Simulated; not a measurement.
## SF6, mode at Γ of 11.3i cm⁻¹, pattern of space group no. 87: energy from the parent against largest atomic shift, fitted and tested on a withheld row

System: SF6, mode at Γ of 11.3i cm⁻¹, pattern of space group no. 87, 1 S and 6 F in the cell. Cell as run: a = 5.474, b = 5.474, c = 5.474 Å, angles 109.5, 109.5, 109.5°, 7 atoms. From the study “SF6 (Im-3m): a soft mode frozen in”.

Method: DFT PBEsol, scalar-relativistic, plane waves, PAW. Settings shared by all rows: cutoff 420 eV, 4×4×4 k-mesh. Molecules or layers are held here by dispersion, which a functional without a dispersion term lacks, so the volume and the soft modes are poorly fixed (LDA binds such crystals far too tightly, GGAs too loosely).

Results; the value marked ? is withheld:

| largest atomic shift (Å) | energy from the parent (meV/atom) |
| --- | --- |
| 0 | 0.000 |
| 0.04 | -0.002 |
| 0.08 | ? |
| 0.14 | 0.310 |
| 0.22 | 2.012 |
| 0.32 | 8.861 |

Fit the rows given and predict the energy from the parent at largest atomic shift = 0.08 Å.

**Law.** Measured from the parent, where it is zero, the energy is expanded in even powers of the amplitude, as for a mode whose two signs are alike. In symbols, E = c2 u² + c4 u⁴ + c6 u⁶, with energy from the parent in meV/atom.

**Fit.** Least squares on 4 rows gives c2 = -2.42595, c4 = 945.124 and c6 = -745.919.

| largest atomic shift (Å) | computed | fit | computed − fit |
| --- | --- | --- | --- |
| 0.04 | -0.002 | -0.0015 | -0.0005 |
| 0.14 | 0.310 | 0.3099 | 0.0001 |
| 0.22 | 2.012 | 2.0120 | 0.0000 |
| 0.32 | 8.861 | 8.8610 | 0.0000 |

The quadratic term is negative, so the parent is unstable along this mode; the fit's minimum lies at u = 0.0359 Å, 0.00156 meV/atom down.

**Prediction.** At largest atomic shift = 0.08 Å the law predicts 0.0230 meV/atom. The computed value is 0.023 meV/atom, within one unit of its last digit of the prediction. The row lies between fitted rows, so this is an interpolation.

Measured cost of this study's runs, whether or not they are used above (PBEsol, SF6, 7 atoms, cutoff 420 eV), all on 4 threads of Intel Xeon Platinum 8488C (Sapphire Rapids), shared host:

| run | k-mesh | runs | wall time |
| --- | --- | --- | --- |
| SCF | 4×4×4 | 7 | 0.46 to 1.2 s each |
| cell relaxation | 6×6×6 | 1 | 13 s |
| cell relaxation | 4×4×4 | 2 | 2 to 5.6 s each |
| DFPT phonons and Raman tensors | 4×4×4 | 1 | 57 s |

[Hosts, paths, dates, database ids (printed as entryN), source tags and the programs' standing remarks are cut or masked in the printed files.]
